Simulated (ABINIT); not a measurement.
# Beyond one shot: SnS2 (Berndtite-2T)

Aim: iterate the self-energy on SnS2 (Berndtite-2T) and follow the gap from cycle to cycle.

Method: PBE and many-body steps on it, plane waves, in ABINIT 10.8.3.

Most raw output is cut from this account.

The database entry behind the starting cell differs from later determinations by our own check (c about 0.5 % short), so it need not match the best structure at ambient conditions.

## Step 1: Set-up

It takes space group P-3m1 (No. 164, trigonal). Conventional cell: a = 3.639 Å, b = 3.639 Å, c = 5.868 Å, α = 90.00°, β = 90.00°, γ = 120.00°. Sn has 6 S at 2.56 Å nearest. S has 3 Sn at 2.56 Å nearest. Farther neighbours and most contacts between anions are not listed.

The cell and positions come from the Crystallography Open Database and are kept as given unless a step says otherwise.

## Step 2: Empty states on the mesh, 3×3×2 mesh, 211 bands

This step: ABINIT 10.8.3; DFT, PBE, plane waves, norm-conserving pseudopotentials.

The sums over transitions need many empty states on a uniform mesh; this step solves for them.

Input file run.abi:

```
acell 3*1.0 Angstrom
rprim 
  3.639000000016 -0.000000000004 0.000000000000
  -1.819500000005 3.151466444388 0.000000000000
  0.000000000000 0.000000000000 5.868000000000
ntypat 2
znucl 50 16
natom 3
typat 1 2 2
xred 
  0.000000000000 0.000000000000 0.000000000000
  0.333333333333 0.666666666667 0.250000000000
  0.666666666667 0.333333333333 0.750000000000
pp_dirpath "pseudos"
pseudos "Sn.upf, S.upf"
ecut 38
ngkpt 3 3 2
nshiftk 1
shiftk 0 0 0
kptopt 1
chksymbreak 0
iscf -2
irdden 1
istwfk *1
nband 211
nbdbuf 18
tolwfr 1e-09
nstep 60
prtvol 0
indata_prefix "in"
outdata_prefix "out"
tmpdata_prefix "tmp"
```

Command:

```sh
OMP_NUM_THREADS=1 mpirun -n 4 abinit run.abi > log
```

Elapsed: 2.6 min, on 4 MPI ranks of Intel Xeon 6975P-C (Granite Rapids), shared host; peak memory 0.44 GiB; 10 min of CPU time.

Numbers from this step:

```yaml
gap: 1.903 eV
k_of_the_valence_top: 0, 0, 0
k_of_the_conduction_bottom: 0.3333, 0, 0.5
least_direct_gap: 1.967 eV
k_points_computed: 6
lowest_point_of_the_top_converged_band_above_the_valence_top: 99.2201 eV
```

On this mesh the gap is 1.903 eV.

The density comes from a self-consistent run that is not shown.

## Step 3: Screening, 3×3×2 mesh, 193 bands, screening to 163.3 eV

The RPA dielectric matrix is built and inverted for each q.

This step: RPA screening on PBE, plane waves, norm-conserving pseudopotentials.

run.abi, as its differences from that of step 2:

```diff
@@ -21,10 +21,11 @@
 chksymbreak 0
-iscf -2
-irdden 1
 istwfk *1
-nband 211
-nbdbuf 18
-tolwfr 1e-09
-nstep 60
-prtvol 0
+occopt 1
+irdwfk 1
+optdriver 3
+nband 193
+ecuteps 6
+inclvkb 2
+awtr 1
+symchi 1
 indata_prefix "in"
```

Run time: 68 s. Hardware: 4 MPI ranks; peak memory 1.1 GiB; 4.5 min of CPU time.

Numbers from this step:

```
ε∞ with local fields, on this mesh, along the program's q direction : 11.04
the same without local fields                                       : 12.84
plasma frequency                                                    : 26.39 eV
plane waves in the screening matrix                                 : 313
```

Local fields lower ε∞ by 14 %. On a Γ-centred mesh this coarse the value itself is usually too large, while a short band sum pulls it down.

## Step 4: G0W0

The self-energy is evaluated for the states that the input lists, and the levels follow from it, in one-shot runs by the linearised quasiparticle equation.

This step: G0W0 on PBE, plane waves, norm-conserving pseudopotentials.

run.abi, as its differences from that of step 3:

```diff
@@ -24,8 +24,17 @@
 irdwfk 1
-optdriver 3
+optdriver 4
 nband 193
+gwcalctyp 0
+ecutsigx 38
+symsigma 1
+nkptgw 2
+kptgw 
+  0.0000000000 0.0000000000 0.0000000000
+  0.3333333333 0.0000000000 0.5000000000
+bdgw 
+  15 19
+  16 19
 ecuteps 6
-inclvkb 2
-awtr 1
-symchi 1
+irdscr 1
+ppmodel 1
 indata_prefix "in"
```

Run time: 25 s. Hardware: 4 MPI ranks; peak memory 1 GiB.

Numbers from this step:

```yaml
g0w0_gap_on_the_points_computed: 2.817 eV
starting_gap_on_the_mesh: 1.903 eV
k_of_the_valence_top: 0, 0, 0
k_of_the_conduction_bottom: 0.3333, 0, 0.5
z_at_the_valence_top: 0.772
z_at_the_conduction_bottom: 0.795
least_direct_g0w0_gap_on_the_computed_points: 2.907 eV
```

The gap on the mesh goes from 1.90 eV to 2.82 eV, a correction of +0.91 eV.

## Step 5: evGW0, cycle 1

This step: evGW0 on PBE, plane waves, norm-conserving pseudopotentials.

run.abi, as its differences from that of step 4:

```diff
@@ -26,12 +26,20 @@
 nband 193
-gwcalctyp 0
+gwcalctyp 10
 ecutsigx 38
 symsigma 1
-nkptgw 2
+nkptgw 6
 kptgw 
   0.0000000000 0.0000000000 0.0000000000
+  0.3333333333 0.0000000000 0.0000000000
+  0.3333333333 0.3333333333 0.0000000000
+  0.0000000000 0.0000000000 0.5000000000
   0.3333333333 0.0000000000 0.5000000000
+  0.3333333333 0.3333333333 0.5000000000
 bdgw 
-  15 19
-  16 19
+  12 21
+  12 21
+  12 21
+  12 21
+  12 21
+  12 21
 ecuteps 6
```

The job ended after 2.2 min (4 MPI ranks; peak memory 1.1 GiB; 8.7 min of CPU time).

This step gave:

```
quasiparticle gap on the mesh                         : 3.074 eV
gap of the density functional on the mesh             : 1.903 eV
k of the valence top                                  : 0, 0, 0
k of the conduction bottom                            : 0.3333, 0, 0.5
Z at the valence top                                  : 0.772
Z at the conduction bottom                            : 0.795
least direct quasiparticle gap on the computed points : 3.169 eV
```

Against G0W0 in ABINIT (3×3×2 mesh, 193 bands, screening to 163.3 eV, Godby-Needs plasmon pole), the gap moves by +0.257 eV. This first cycle still uses the starting levels; it takes the full correction, at all points of the mesh, and its linearised value is 2.817 eV.

## Step 6: evGW0, cycle 2

The corrected levels of the last cycle go back in.

run.abi, as its differences from that of step 5:

```diff
@@ -47,2 +47,3 @@
 ppmodel 1
+irdqps 1
 indata_prefix "in"
```

The job ended after 2.2 min (4 MPI ranks; peak memory 1.1 GiB).

This step gave:

```
quasiparticle gap on the mesh                         : 2.914 eV
gap of the density functional on the mesh             : 1.903 eV
k of the valence top                                  : 0, 0, 0
k of the conduction bottom                            : 0.3333, 0, 0.5
least direct quasiparticle gap on the computed points : 3.011 eV
```

Against the cycle before, the gap moves by −0.160 eV.

## Step 7: evGW0, cycle 3

run.abi is that of step 6.

The job ended after 2.2 min (4 MPI ranks; peak memory 1.1 GiB).

Numbers from this step:

* quasiparticle gap on the mesh: 2.936 eV
* gap of the density functional on the mesh: 1.903 eV
* k of the valence top: 0, 0, 0
* k of the conduction bottom: 0.3333, 0, 0.5
* least direct quasiparticle gap on the computed points: 3.032 eV

Against the cycle before, the gap moves by +0.022 eV.

## Step 8: evGW0, cycle 4

run.abi is that of step 7.

Run time: 2.3 min. Hardware: 4 MPI ranks; peak memory 1.1 GiB; 9 min of CPU time.

Numbers from this step:

```
quasiparticle gap on the mesh                         : 2.933 eV
gap of the density functional on the mesh             : 1.903 eV
k of the valence top                                  : 0, 0, 0
k of the conduction bottom                            : 0.3333, 0, 0.5
least direct quasiparticle gap on the computed points : 3.030 eV
```

Against the cycle before, the gap moves by −0.003 eV.

## Step 9: Screening, 3×3×2 mesh, 193 bands, screening to 163.3 eV

This step: RPA screening on PBE, plane waves, norm-conserving pseudopotentials.

Input file run.abi:

```
acell 3*1.0 Angstrom
rprim 
  3.639000000016 -0.000000000004 0.000000000000
  -1.819500000005 3.151466444388 0.000000000000
  0.000000000000 0.000000000000 5.868000000000
ntypat 2
znucl 50 16
natom 3
typat 1 2 2
xred 
  0.000000000000 0.000000000000 0.000000000000
  0.333333333333 0.666666666667 0.250000000000
  0.666666666667 0.333333333333 0.750000000000
pp_dirpath "pseudos"
pseudos "Sn.upf, S.upf"
ecut 38
ngkpt 3 3 2
nshiftk 1
shiftk 0 0 0
kptopt 1
chksymbreak 0
istwfk *1
occopt 1
irdwfk 1
optdriver 3
nband 193
ecuteps 6
inclvkb 2
awtr 1
symchi 1
gwcalctyp 10
mbpt_sciss 1.075 eV
nqptdm 1
qptdm 
  0 0 0
indata_prefix "in"
outdata_prefix "out"
tmpdata_prefix "tmp"
```

Wall time 33 s (4 MPI ranks); peak memory 1 GiB.

This step gave:

* ε∞ with local fields, on this mesh, along the program's q direction: 9.041
* the same without local fields: 10.38
* plasma frequency: 26.39 eV
* plane waves in the screening matrix: 313

This screening uses the functional's bands under a rigid shift, the mean opening of the cycle before.

## Step 10: Screening, 3×3×2 mesh, 193 bands, screening to 163.3 eV

This step: RPA screening on PBE from quasiparticle energies, plane waves, norm-conserving pseudopotentials.

run.abi, as its differences from that of step 9:

```diff
@@ -30,7 +30,11 @@
 symchi 1
+irdqps 1
 gwcalctyp 10
-mbpt_sciss 1.075 eV
-nqptdm 1
+nqptdm 5
 qptdm 
-  0 0 0
+  0.3333333333 0.0000000000 0.0000000000
+  0.3333333333 0.3333333333 0.0000000000
+  0.0000000000 0.0000000000 0.5000000000
+  0.3333333333 0.0000000000 0.5000000000
+  0.3333333333 0.3333333333 0.5000000000
 indata_prefix "in"
```

Input file mrgscr.stdin:

```
2
merged
q0_SCR
out_SCR
1
```

Command:

```sh
OMP_NUM_THREADS=1 mpirun -n 4 abinit run.abi > log; mrgscr < mrgscr.stdin
```

Elapsed: 37 s, on 4 MPI ranks; peak memory 1 GiB.

This step gave:

* plasma frequency: 26.39 eV
* plane waves in the screening matrix: 313

This screening reads the quasiparticle levels of the cycle before.

## Step 11: evGW, cycle 1

This step: evGW on PBE, plane waves, norm-conserving pseudopotentials.

run.abi, as its differences from that of step 10:

```diff
@@ -24,12 +24,10 @@
 irdwfk 1
-optdriver 3
+optdriver 4
 nband 193
-ecuteps 6
-inclvkb 2
-awtr 1
-symchi 1
-irdqps 1
 gwcalctyp 10
-nqptdm 5
-qptdm 
+ecutsigx 38
+symsigma 1
+nkptgw 6
+kptgw 
+  0.0000000000 0.0000000000 0.0000000000
   0.3333333333 0.0000000000 0.0000000000
@@ -39,2 +37,13 @@
   0.3333333333 0.3333333333 0.5000000000
+bdgw 
+  12 21
+  12 21
+  12 21
+  12 21
+  12 21
+  12 21
+ecuteps 6
+irdscr 1
+ppmodel 1
+irdqps 1
 indata_prefix "in"
```

Command:

```sh
OMP_NUM_THREADS=1 mpirun -n 4 abinit run.abi > log
```

Elapsed: 2.4 min, on 4 MPI ranks; peak memory 1.1 GiB.

Numbers from this step:

```
quasiparticle gap on the mesh                         : 3.084 eV
gap of the density functional on the mesh             : 1.903 eV
k of the valence top                                  : 0, 0, 0
k of the conduction bottom                            : 0.3333, 0, 0.5
least direct quasiparticle gap on the computed points : 3.185 eV
```

Against G0W0 in ABINIT (3×3×2 mesh, 193 bands, screening to 163.3 eV, Godby-Needs plasmon pole), the gap moves by +0.267 eV.

## Step 12: Screening, 3×3×2 mesh, 193 bands, screening to 163.3 eV

This step: RPA screening on PBE, plane waves, norm-conserving pseudopotentials.

Input file run.abi:

```
acell 3*1.0 Angstrom
rprim 
  3.639000000016 -0.000000000004 0.000000000000
  -1.819500000005 3.151466444388 0.000000000000
  0.000000000000 0.000000000000 5.868000000000
ntypat 2
znucl 50 16
natom 3
typat 1 2 2
xred 
  0.000000000000 0.000000000000 0.000000000000
  0.333333333333 0.666666666667 0.250000000000
  0.666666666667 0.333333333333 0.750000000000
pp_dirpath "pseudos"
pseudos "Sn.upf, S.upf"
ecut 38
ngkpt 3 3 2
nshiftk 1
shiftk 0 0 0
kptopt 1
chksymbreak 0
istwfk *1
occopt 1
irdwfk 1
optdriver 3
nband 193
ecuteps 6
inclvkb 2
awtr 1
symchi 1
gwcalctyp 10
mbpt_sciss 1.230 eV
nqptdm 1
qptdm 
  0 0 0
indata_prefix "in"
outdata_prefix "out"
tmpdata_prefix "tmp"
```

Elapsed: 32 s, on 4 MPI ranks; peak memory 1.1 GiB.

Numbers from this step:

```
ε∞ with local fields, on this mesh, along the program's q direction : 8.826
the same without local fields                                       : 10.11
plasma frequency                                                    : 26.39 eV
plane waves in the screening matrix                                 : 313
```

This screening uses the functional's bands under a rigid shift, the mean opening of the cycle before.

## Step 13: Screening, 3×3×2 mesh, 193 bands, screening to 163.3 eV

This step: RPA screening on PBE from quasiparticle energies, plane waves, norm-conserving pseudopotentials.

run.abi, as its differences from that of step 12:

```diff
@@ -30,7 +30,11 @@
 symchi 1
+irdqps 1
 gwcalctyp 10
-mbpt_sciss 1.230 eV
-nqptdm 1
+nqptdm 5
 qptdm 
-  0 0 0
+  0.3333333333 0.0000000000 0.0000000000
+  0.3333333333 0.3333333333 0.0000000000
+  0.0000000000 0.0000000000 0.5000000000
+  0.3333333333 0.0000000000 0.5000000000
+  0.3333333333 0.3333333333 0.5000000000
 indata_prefix "in"
```

mrgscr.stdin is that of step 10.

Command:

```sh
OMP_NUM_THREADS=1 mpirun -n 4 abinit run.abi > log; mrgscr < mrgscr.stdin
```

It took 33 s on 4 MPI ranks; peak memory 1 GiB; 2.2 min of CPU time.

Numbers from this step:

| Quantity | Value |
| --- | --- |
| plasma frequency | 26.39 eV |
| plane waves in the screening matrix | 313 |

This screening reads the quasiparticle levels of the cycle before.

## Step 14: evGW, cycle 2

This step: evGW on PBE, plane waves, norm-conserving pseudopotentials.

run.abi, as its differences from that of step 13:

```diff
@@ -24,12 +24,10 @@
 irdwfk 1
-optdriver 3
+optdriver 4
 nband 193
-ecuteps 6
-inclvkb 2
-awtr 1
-symchi 1
-irdqps 1
 gwcalctyp 10
-nqptdm 5
-qptdm 
+ecutsigx 38
+symsigma 1
+nkptgw 6
+kptgw 
+  0.0000000000 0.0000000000 0.0000000000
   0.3333333333 0.0000000000 0.0000000000
@@ -39,2 +37,13 @@
   0.3333333333 0.3333333333 0.5000000000
+bdgw 
+  12 21
+  12 21
+  12 21
+  12 21
+  12 21
+  12 21
+ecuteps 6
+irdscr 1
+ppmodel 1
+irdqps 1
 indata_prefix "in"
```

Command:

```sh
OMP_NUM_THREADS=1 mpirun -n 4 abinit run.abi > log
```

Run time: 2.3 min. Hardware: 4 MPI ranks; peak memory 1.1 GiB.

This step gave:

```yaml
quasiparticle_gap_on_the_mesh: 3.090 eV
gap_of_the_density_functional_on_the_mesh: 1.903 eV
k_of_the_valence_top: 0, 0, 0
k_of_the_conduction_bottom: 0.3333, 0, 0.5
least_direct_quasiparticle_gap_on_the_computed_points: 3.192 eV
```

Against the cycle before, the gap moves by +0.006 eV.

## Step 15: The runs together

Times are wall times on 4 MPI ranks of Intel Xeon 6975P-C (Granite Rapids), shared host, good to a factor of about two. A run's time includes the screening step that it read.

| run | mesh | bands | screening cutoff (eV) | DFT gap (eV) | gap on the mesh (eV) | direct (eV) | ε∞ used | time |
| --- | --- | --- | --- | --- | --- | --- | --- | --- |
| G0W0 | 3×3×2 | 193 | 163.3 | 1.903 | 2.817 | 2.907 | 11.04 | 93 s |
| evGW0, cycle 1 | 3×3×2 | 193 | 163.3 | 1.903 | 3.074 | 3.169 | 11.04 | 3.3 min |
| evGW0, cycle 2 | 3×3×2 | 193 | 163.3 | 1.903 | 2.914 | 3.011 | 11.04 | 3.4 min |
| evGW0, cycle 3 | 3×3×2 | 193 | 163.3 | 1.903 | 2.936 | 3.032 | 11.04 | 3.3 min |
| evGW0, cycle 4 | 3×3×2 | 193 | 163.3 | 1.903 | 2.933 | 3.030 | 11.04 | 3.4 min |
| evGW, cycle 1 | 3×3×2 | 193 | 163.3 | 1.903 | 3.084 | 3.185 | 9.04 | 3.6 min |
| evGW, cycle 2 | 3×3×2 | 193 | 163.3 | 1.903 | 3.090 | 3.192 | 8.83 | 3.4 min |

## Step 16: Summary of results

```yaml
g0w0: 2.817 eV
evgw0_cycle_1: 3.074 eV
evgw0_cycle_2: 2.914 eV
evgw0_cycle_3: 2.936 eV
evgw0_cycle_4: 2.933 eV
evgw_cycle_1: 3.084 eV
evgw_cycle_2: 3.090 eV
known_limits: not at the basis limit; no spin-orbit coupling; coarse k mesh
```

What this shows: Only the bands that the input lists are updated; the others, empty or deep, keep the functional's energies or take a rigid shift. The evGW loop starts from the last levels of evGW0, so its cycles and time come on top of those. evGW0 ends at 2.93 eV, +0.12 eV from G0W0, after 4 cycles that took 8.9 min beside the first screening; the last moved the gap by 0.003 eV. evGW ends at 3.09 eV, +0.27 eV from G0W0, after 2 cycles that took 6.9 min beside the first screening; the last moved the gap by 0.006 eV. The first cycle of evGW0 takes the full correction, without the factor Z, so it overshoots the one-shot value. Bands and cutoff are finite, so the gap is not at the basis limit. The miss can reach some tenths of an eV and take either sign; the mesh is an error of its own. A denser mesh or path gives a starting gap of 1.42 eV: the GW mesh misses a band edge, so its gaps are not the fundamental one. The 3×3×2 mesh is coarse for this cell, which bears on the long-range parts of exchange and screening. In the updated screening the q = 0 part is built from Kohn-Sham bands under a rigid shift, the other q from the quasiparticle levels. The many-body steps are scalar-relativistic: spin-orbit coupling is not in them.

[Paths, hosts, dates, memory and timing lines, banners, echoed tables and standing remarks are left out of the program output.]

[Logs are printed without paths, hosts, clocks, repeated set-up lines and the standing remarks that a program may print on its own settings, such as how far it seeks lower states.]

[Runs of the session that timed out or met a known fault of the program may be left out.]

[Hosts, paths, dates, database ids (printed as entryN), source tags and the programs' standing remarks are cut or masked in the printed files.]

[G0W0 gaps are taken among the corrected bands and points alone; a level outside them can change the order at an edge.]

[Where the unnamed code stands beside ABINIT at settings called matched, ABINIT's density can come from a denser mesh and the files from another edition; pairs whose starting gaps differed by over 0.03 eV were left out, so agreement reads better than it is.]
